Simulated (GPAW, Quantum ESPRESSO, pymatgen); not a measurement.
**Ta: is the PBE cell converged?**

A determination of Ta (doi:10.1016/0036-9748(77)90141-7, 1977; from the Crystallography Open Database) has the symmetry Im-3m by its coordinates and, in the standard setting, a = 3.3026 Å; the temperature isn't stated. Of 1 other database entry left by a screen for date, conditions and known doubts (one for each paper, copies merged, outliers from papers on other subjects dropped), 1 agrees within 0.3 % on the edges; its volume differs by +0.3 %. The database also has entries of this formula in P-42_1m, P-4 and Fm-3m, which weren't examined. The calculations give a static lattice, without the thermal and zero-point expansion that the measured cell holds, so a cell somewhat smaller than measured can be the better one. The base settings aren't converged: a higher cutoff moves the PBE volume by +0.9 %. Before PBE is judged against this, how far do numerical settings and the program move its result?

Method: plane-wave DFT, scalar-relativistic, without spin-orbit coupling; levels PBE, program as each step says, in Quantum ESPRESSO 7.5.

## Step 1: The structure

The structure is cubic, space group Im-3m (No. 229). The conventional cell has a = 3.303 Å, b = 3.303 Å, c = 3.303 Å, α = 90.00°, β = 90.00°, γ = 90.00°. Nearest to Ta lie 8 Ta at 2.86 Å.

Coordinates:

```cif
data_structure
_symmetry_space_group_name_H-M 'P 1'
_symmetry_Int_Tables_number 1
_cell_length_a 2.8601
_cell_length_b 2.8601
_cell_length_c 2.8601
_cell_angle_alpha 109.471
_cell_angle_beta 109.471
_cell_angle_gamma 109.471
_cell_volume 18.01
loop_
_atom_site_label
_atom_site_type_symbol
_atom_site_fract_x
_atom_site_fract_y
_atom_site_fract_z
_atom_site_occupancy
Ta1 Ta 0.00000 0.00000 0.00000 1
```

## Step 2: PBE, the base run (Quantum ESPRESSO, GBRV 1.5 ultrasoft)

The work starts with PBE at the base settings of this series. The cutoff is 544 eV.

Input file pw.in:

```
&control
  calculation = 'vc-relax'
  pseudo_dir = './'
  outdir = './tmp'
  disk_io = 'none'
  tstress = .true.
  tprnfor = .true.
  forc_conv_thr = 3.89e-04
  etot_conv_thr = 1.0e-4
  nstep = 60
/
&system
  ibrav = 0
  nat = 1
  ntyp = 1
  ecutwfc = 40
  ecutrho = 240
  occupations = 'smearing'
  smearing = 'fd'
  degauss = 0.00367
/
&electrons
  conv_thr = 5.0e-09
  mixing_beta = 0.4
  electron_maxstep = 120
/
&ions
/
&cell
  press_conv_thr = 0.15
/
ATOMIC_SPECIES
  Ta 180.948 ta_pbe_v1.uspp.F.UPF
CELL_PARAMETERS angstrom
  -1.65128000 1.65128000 1.65128000
  1.65128000 -1.65128000 1.65128000
  1.65128000 1.65128000 -1.65128000
ATOMIC_POSITIONS crystal
  Ta 0.00000000 0.00000000 0.00000000
K_POINTS automatic
  14 14 14 0 0 0
```

Launch:

```console
$ OMP_NUM_THREADS=1 mpirun -n 4 pw.x -nk 4 -in pw.in > pw.x.log
```

The log of the run:

```text
Program PWSCF v.7.5 starts

     This program is part of the open-source Quantum ESPRESSO suite
     for quantum simulation of materials; please cite
         "P. Giannozzi et al., J. Phys.:Condens. Matter 21 395502 (2009);
         "P. Giannozzi et al., J. Phys.:Condens. Matter 29 465901 (2017);
         "P. Giannozzi et al., J. Chem. Phys. 152 154105 (2020);
          URL
     in publications or presentations arising from this work. More details at

     Parallel version (MPI & OpenMP), running on       4 processor cores
     Number of MPI processes:                 4
     Threads/MPI process:                     1

     MPI processes distributed on     1 nodes
     118334 MiB available memory on the printing compute node when the environment starts

     Current dimensions of program PWSCF are:
     Max number of different atomic species (ntypx) = 10
     Max number of k-points (npk) =  40000
     Max angular momentum in pseudopotentials (lmaxx) =  4
     Message from routine setup:
     using ibrav=0 with symmetry is DISCOURAGED, use correct ibrav instead

     K-points division:     npool     =       4
     Subspace diagonalization in iterative solution of the eigenvalue problem:
     a serial algorithm will be used

     G-vector sticks info
     --------------------
     sticks:   dense  smooth     PW     G-vecs:    dense   smooth      PW
     Sum         531     345    139                 7707     4093    1061

     Using Slab Decomposition

     bravais-lattice index     =            0
     lattice parameter (alat)  =       5.4048  a.u.
     unit-cell volume          =     121.5399 (a.u.)^3
     number of atoms/cell      =            1
     number of atomic types    =            1
     number of electrons       =        13.00
     number of Kohn-Sham states=           11
     kinetic-energy cutoff     =      40.0000  Ry
     charge density cutoff     =     240.0000  Ry
     scf convergence threshold =      5.0E-09
     mixing beta               =       0.4000
     number of iterations used =            8  plain     mixing
     energy convergence thresh.=      1.0E-04
     force convergence thresh. =      3.9E-04
     press convergence thresh. =      1.5E-01
     Exchange-correlation= SLA  PW   PBE  PBE
                           (   1   4   3   4   0   0   0)
     nstep                     =           60

     celldm(1)=   5.404807  celldm(2)=   0.000000  celldm(3)=   0.000000
     celldm(4)=   0.000000  celldm(5)=   0.000000  celldm(6)=   0.000000

     crystal axes: (cart. coord. in units of alat)
               a(1) = (  -0.577350   0.577350   0.577350 )
               a(2) = (   0.577350  -0.577350   0.577350 )
               a(3) = (   0.577350   0.577350  -0.577350 )

     reciprocal axes: (cart. coord. in units 2 pi/alat)
               b(1) = ( -0.000000  0.866025  0.866025 )
               b(2) = (  0.866025 -0.000000  0.866025 )
               b(3) = (  0.866025  0.866025  0.000000 )

     PseudoPot. # 1 for Ta read from file:
     ./ta_pbe_v1.uspp.F.UPF
     Pseudo is Ultrasoft + core correction, Zval = 13.0
     Generated by new atomic code, or converted to UPF format
     Using radial grid of  921 points,  7 beta functions with:
                l(1) =   0
                l(2) =   0
                l(3) =   1
                l(4) =   1
                l(5) =   2
                l(6) =   2
                l(7) =   3
     Q(r) pseudized with  6 coefficients,  rinner =    1.300   1.300   1.300
                                                       1.300   1.300   1.300
                                                       1.300

     atomic species   valence    mass     pseudopotential
     Ta               13.00   180.94800     Ta( 1.00)

     48 Sym. Ops., with inversion, found

   Cartesian axes

     site n.     atom                  positions (alat units)
         1        Ta     tau(   1) = (   0.0000000   0.0000000   0.0000000  )

     number of k points=   104  Fermi-Dirac smearing, width (Ry)=  0.0037
     [... k-point list left out ...]

     Dense  grid:     7707 G-vectors     FFT dimensions: (  27,  27,  27)

     Smooth grid:     4093 G-vectors     FFT dimensions: (  24,  24,  24)

     Estimated max dynamical RAM per process >      22.91 MB

     Estimated total dynamical RAM >      85.98 MB

     Initial potential from superposition of free atoms

     starting charge      12.9989, renormalised to      13.0000

     negative rho (up, down):  9.638E-02 0.000E+00
     Starting wfcs are   13 randomized atomic wfcs

     total cpu time spent up to now is        0.6 secs

     per-process dynamical memory:    16.5 Mb

     Self-consistent Calculation

     iteration #  1     ecut=    40.00 Ry     beta= 0.40
     Davidson diagonalization with overlap
     ethr =  1.00E-02,  avg # of iterations =  2.9

     Threshold (ethr) on eigenvalues was too large:
     Diagonalizing with lowered threshold

     Davidson diagonalization with overlap
     ethr =  1.64E-04,  avg # of iterations =  2.0

     negative rho (up, down):  9.808E-02 0.000E+00

     total cpu time spent up to now is        1.0 secs

     total energy              =    -141.87944311 Ry
     estimated scf accuracy    <       0.02342169 Ry

[...]
bravais-lattice index     =            0
     lattice parameter (alat)  =       5.4048  a.u.
     unit-cell volume          =     122.1225 (a.u.)^3
     number of atoms/cell      =            1
     number of atomic types    =            1
     number of electrons       =        13.00
     number of Kohn-Sham states=           11
     kinetic-energy cutoff     =      40.0000  Ry
     charge density cutoff     =     240.0000  Ry
     scf convergence threshold =      5.0E-11
     mixing beta               =       0.4000
     number of iterations used =            8  plain     mixing
     press convergence thresh. =      1.5E-01
     Exchange-correlation= SLA  PW   PBE  PBE
                           (   1   4   3   4   0   0   0)

     celldm(1)=   5.404807  celldm(2)=   0.000000  celldm(3)=   0.000000
     celldm(4)=   0.000000  celldm(5)=   0.000000  celldm(6)=   0.000000

     crystal axes: (cart. coord. in units of alat)
               a(1) = (  -0.578271   0.578271   0.578271 )
               a(2) = (   0.578271  -0.578271   0.578271 )
               a(3) = (   0.578271   0.578271  -0.578271 )

     reciprocal axes: (cart. coord. in units 2 pi/alat)
               b(1) = (  0.000000  0.864646  0.864646 )
               b(2) = (  0.864646  0.000000  0.864646 )
               b(3) = (  0.864646  0.864646  0.000000 )

     PseudoPot. # 1 for Ta read from file:
     ./ta_pbe_v1.uspp.F.UPF
     Pseudo is Ultrasoft + core correction, Zval = 13.0
     Generated by new atomic code, or converted to UPF format
     Using radial grid of  921 points,  7 beta functions with:
                l(1) =   0
                l(2) =   0
                l(3) =   1
                l(4) =   1
                l(5) =   2
                l(6) =   2
                l(7) =   3
     Q(r) pseudized with  6 coefficients,  rinner =    1.300   1.300   1.300
                                                       1.300   1.300   1.300
                                                       1.300

     atomic species   valence    mass     pseudopotential
     Ta               13.00   180.94800     Ta( 1.00)

     48 Sym. Ops., with inversion, found

   Cartesian axes

     site n.     atom                  positions (alat units)
         1        Ta     tau(   1) = (   0.0000000   0.0000000   0.0000000  )

     number of k points=   104  Fermi-Dirac smearing, width (Ry)=  0.0037
     [... k-point list left out ...]

     Dense  grid:     7707 G-vectors     FFT dimensions: (  27,  27,  27)

     Smooth grid:     4189 G-vectors     FFT dimensions: (  24,  24,  24)

     Estimated max dynamical RAM per process >      22.98 MB

     Estimated total dynamical RAM >      86.27 MB

     Initial potential from superposition of free atoms

     starting charge      12.9989, renormalised to      13.0000

[...]
Starting wfcs are   13 randomized atomic wfcs

[...]
per-process dynamical memory:    28.4 Mb

     Self-consistent Calculation

[...]
total energy              =    -141.87997160 Ry
[...]
iteration #  5     ecut=    40.00 Ry     beta= 0.40
     Davidson diagonalization with overlap
     ethr =  2.57E-08,  avg # of iterations =  1.5

[...]
total cpu time spent up to now is        6.2 secs

     total energy              =    -141.87997162 Ry
     estimated scf accuracy    <       0.00000041 Ry

     iteration #  6     ecut=    40.00 Ry     beta= 0.40
     Davidson diagonalization with overlap
     ethr =  3.18E-09,  avg # of iterations =  2.0

[...]
total cpu time spent up to now is        6.4 secs

     total energy              =    -141.87997174 Ry
     estimated scf accuracy    <       0.00000003 Ry

     iteration #  7     ecut=    40.00 Ry     beta= 0.40
     Davidson diagonalization with overlap
     ethr =  2.65E-10,  avg # of iterations =  1.0

     negative rho (up, down):  1.012E-01 0.000E+00

     total cpu time spent up to now is        6.6 secs

     total energy              =    -141.87997173 Ry
     estimated scf accuracy    <       0.00000001 Ry

     iteration #  8     ecut=    40.00 Ry     beta= 0.40
     Davidson diagonalization with overlap
     ethr =  8.98E-11,  avg # of iterations =  1.9

     negative rho (up, down):  1.012E-01 0.000E+00

     total cpu time spent up to now is        6.8 secs

     total energy              =    -141.87997173 Ry
     estimated scf accuracy    <          9.2E-10 Ry

     iteration #  9     ecut=    40.00 Ry     beta= 0.40
     Davidson diagonalization with overlap
     ethr =  7.05E-12,  avg # of iterations =  2.0

     negative rho (up, down):  1.012E-01 0.000E+00

     total cpu time spent up to now is        7.0 secs

     End of self-consistent calculation
     [... eigenvalues left out ...]
     the Fermi energy is    18.5220 ev

!    total energy              =    -141.87997174 Ry
     estimated scf accuracy    <          3.1E-11 Ry
     smearing contrib. (-TS)   =      -0.00059306 Ry
     internal energy E=F+TS    =    -141.87937868 Ry

     The total energy is F=E-TS. E is the sum of the following terms:
     one-electron contribution =     -15.40581336 Ry
     hartree contribution      =      14.18279689 Ry
     xc contribution           =     -42.26549871 Ry
     ewald contribution        =     -98.39086350 Ry

     convergence has been achieved in   9 iterations

     negative rho (up, down):  1.012E-01 0.000E+00

     Forces acting on atoms (cartesian axes, Ry/au):

     atom    1 type  1   force =     0.00000000    0.00000000    0.00000000

     Total force =     0.000000     Total SCF correction =     0.000000

     Computing stress (Cartesian axis) and pressure

     negative rho (up, down):  1.012E-01 0.000E+00
          total   stress  (Ry/bohr**3)                   (kbar)     P=        0.12
   0.00000084   0.00000000   0.00000000            0.12        0.00        0.00
   0.00000000   0.00000084   0.00000000            0.00        0.12        0.00
   0.00000000   0.00000000   0.00000084            0.00        0.00        0.12

     Message from routine punch:
     Nothing written, as per user request (disk_io='none')

     [... timings left out ...]
=------------------------------------------------------------------------------=
   JOB DONE.
=------------------------------------------------------------------------------=
```

Wall time 7.8 s (4 MPI ranks of Arm Neoverse V2, shared host); peak memory 0.23 GiB; 31 s of CPU time.

Relaxation path:

| step | energy less that of the first step (eV) | largest force (eV/Å) | volume (Å³) |
| --- | --- | --- | --- |
| 1 | 0.0000 | 0.0000 | 18.01 |
| 2 | -0.0003 | 0.0000 | 18.10 |
| 3 | -0.0003 | 0.0000 | 18.10 |
| 4 | -0.0012 | 0.0000 | 18.10 |

| conventional cell, symmetrised | before | after | change |
| --- | --- | --- | --- |
| a (Å) | 3.303 | 3.308 | +0.2 % |
| b (Å) | 3.303 | 3.308 | +0.2 % |
| c (Å) | 3.303 | 3.308 | +0.2 % |
| volume (Å³/atom) | 18.01 | 18.10 | +0.5 % |

Final coordinates:

```cif
data_structure
_symmetry_space_group_name_H-M 'P 1'
_symmetry_Int_Tables_number 1
_cell_length_a 2.8647
_cell_length_b 2.8647
_cell_length_c 2.8647
_cell_angle_alpha 109.471
_cell_angle_beta 109.471
_cell_angle_gamma 109.471
_cell_volume 18.10
loop_
_atom_site_label
_atom_site_type_symbol
_atom_site_fract_x
_atom_site_fract_y
_atom_site_fract_z
_atom_site_occupancy
Ta1 Ta 0.00000 0.00000 0.00000 1
```

Quantum ESPRESSO ends a cell relaxation with one calculation on a basis chosen anew, whose energy isn't comparable with those of the walk. The program keeps the symmetry of the start, so no distortion to lower symmetry was tested.

Conventional cell: a = 3.3078 Å (+0.16 %); volume 18.097 Å³ an atom.

PBE: volume error +0.5 %.

## Step 3: PBE, k-mesh 7×7×7

This run takes the base input with another k-mesh, to see whether the cell has converged in Brillouin-zone sampling.

Edit pw.in of step 2 so:

```diff
@@ -40,2 +40,2 @@
 K_POINTS automatic
-  14 14 14 0 0 0
+  7 7 7 0 0 0
```

The log of the run:

```text
[banner, memory and clock lines left out]
Program PWSCF v.7.5 starts

          URL

     Message from routine setup:
     using ibrav=0 with symmetry is DISCOURAGED, use correct ibrav instead

     G-vector sticks info

     bravais-lattice index     =            0
     lattice parameter (alat)  =       5.4048  a.u.
     unit-cell volume          =     121.5399 (a.u.)^3
     number of atoms/cell      =            1
[...]
Computing stress (Cartesian axis) and pressure

     negative rho (up, down):  1.012E-01 0.000E+00
          total   stress  (Ry/bohr**3)                   (kbar)     P=        0.32
[...]
-0.00000000   0.00000220  -0.00000000           -0.00        0.32       -0.00
  -0.00000000  -0.00000000   0.00000220           -0.00       -0.00        0.32

     Message from routine punch:
     Nothing written, as per user request (disk_io='none')

     [... timings left out ...]
[key lines of the parts left out:]
!    total energy              =    -141.88150576 Ry
the Fermi energy is    18.3125 ev
convergence has been achieved in  10 iterations
```

Run time: 3.2 s. Hardware: 4 MPI ranks; peak memory 0.22 GiB.

Conventional cell: a = 3.3108 Å (+0.25 %); volume 18.146 Å³ an atom.

PBE, k-mesh 7×7×7: volume error +0.8 %, against +0.5 % for PBE; the edges move by 0.09 % at most.

## Step 4: PBE, cutoff 735 eV

This run takes the base input with another plane-wave cutoff, for wavefunctions and density alike. Stress converges more slowly with the basis than energy does, so cells feel a low cutoff first.

Edit pw.in of step 3 so:

```diff
@@ -15,4 +15,4 @@
   ntyp = 1
-  ecutwfc = 40
-  ecutrho = 240
+  ecutwfc = 54
+  ecutrho = 324
   occupations = 'smearing'
@@ -40,2 +40,2 @@
 K_POINTS automatic
-  7 7 7 0 0 0
+  14 14 14 0 0 0
```

The log of the run:

```text
[banner, memory and clock lines left out]
Program PWSCF v.7.5 starts

          URL

     Message from routine setup:
     using ibrav=0 with symmetry is DISCOURAGED, use correct ibrav instead

     G-vector sticks info

     bravais-lattice index     =            0
     lattice parameter (alat)  =       5.4048  a.u.
     unit-cell volume          =     121.5399 (a.u.)^3
     number of atoms/cell      =            1
[...]
Computing stress (Cartesian axis) and pressure

     negative rho (up, down):  9.713E-02 0.000E+00
          total   stress  (Ry/bohr**3)                   (kbar)     P=        0.16
[...]
-0.00000000   0.00000110  -0.00000000           -0.00        0.16       -0.00
  -0.00000000  -0.00000000   0.00000110           -0.00       -0.00        0.16

     Message from routine punch:
     Nothing written, as per user request (disk_io='none')

     [... timings left out ...]
[key lines of the parts left out:]
!    total energy              =    -141.88314280 Ry
the Fermi energy is    18.3425 ev
convergence has been achieved in   9 iterations
```

Elapsed: 9.7 s, on 4 MPI ranks; peak memory 0.28 GiB; 38 s of CPU time.

Conventional cell: a = 3.3175 Å (+0.45 %); volume 18.255 Å³ an atom.

PBE, cutoff 735 eV: volume error +1.4 %, against +0.5 % for PBE; the edges move by 0.29 % at most.

## Step 5: PBE, cutoff 408 eV

This run takes the base input with another plane-wave cutoff, for wavefunctions and density alike. Stress converges more slowly with the basis than energy does, so cells feel a low cutoff first.

Edit pw.in of step 4 so:

```diff
@@ -15,4 +15,4 @@
   ntyp = 1
-  ecutwfc = 54
-  ecutrho = 324
+  ecutwfc = 30
+  ecutrho = 180
   occupations = 'smearing'
```

The log of the run:

```text
[banner, memory and clock lines left out]
Program PWSCF v.7.5 starts

          URL

     Message from routine setup:
     using ibrav=0 with symmetry is DISCOURAGED, use correct ibrav instead

     G-vector sticks info

     bravais-lattice index     =            0
     lattice parameter (alat)  =       5.4048  a.u.
     unit-cell volume          =     121.5399 (a.u.)^3
     number of atoms/cell      =            1
[...]
Computing stress (Cartesian axis) and pressure

     negative rho (up, down):  9.035E-02 0.000E+00
          total   stress  (Ry/bohr**3)                   (kbar)     P=       -0.67
[...]
0.00000000  -0.00000458   0.00000000            0.00       -0.67        0.00
   0.00000000   0.00000000  -0.00000458            0.00        0.00       -0.67

     Message from routine punch:
     Nothing written, as per user request (disk_io='none')

     [... timings left out ...]
[key lines of the parts left out:]
!    total energy              =    -141.87370002 Ry
the Fermi energy is    18.3990 ev
convergence has been achieved in   9 iterations
```

Elapsed: 4.1 s, on 4 MPI ranks; peak memory 0.21 GiB; 16 s of CPU time.

Conventional cell: a = 3.3145 Å (+0.36 %); volume 18.207 Å³ an atom.

PBE, cutoff 408 eV: volume error +1.1 %, against +0.5 % for PBE; the edges move by 0.20 % at most.

[end of part 1 of 2]

[Logs are printed without paths, hosts, clocks, repeated set-up lines and the standing remarks that a program may print on its own settings, such as how far it seeks lower states.]

[Hosts, paths, dates, database ids (printed as entryN), source tags and the programs' standing remarks are cut or masked in the printed files.]

[Quantum ESPRESSO's closing line is left out.]
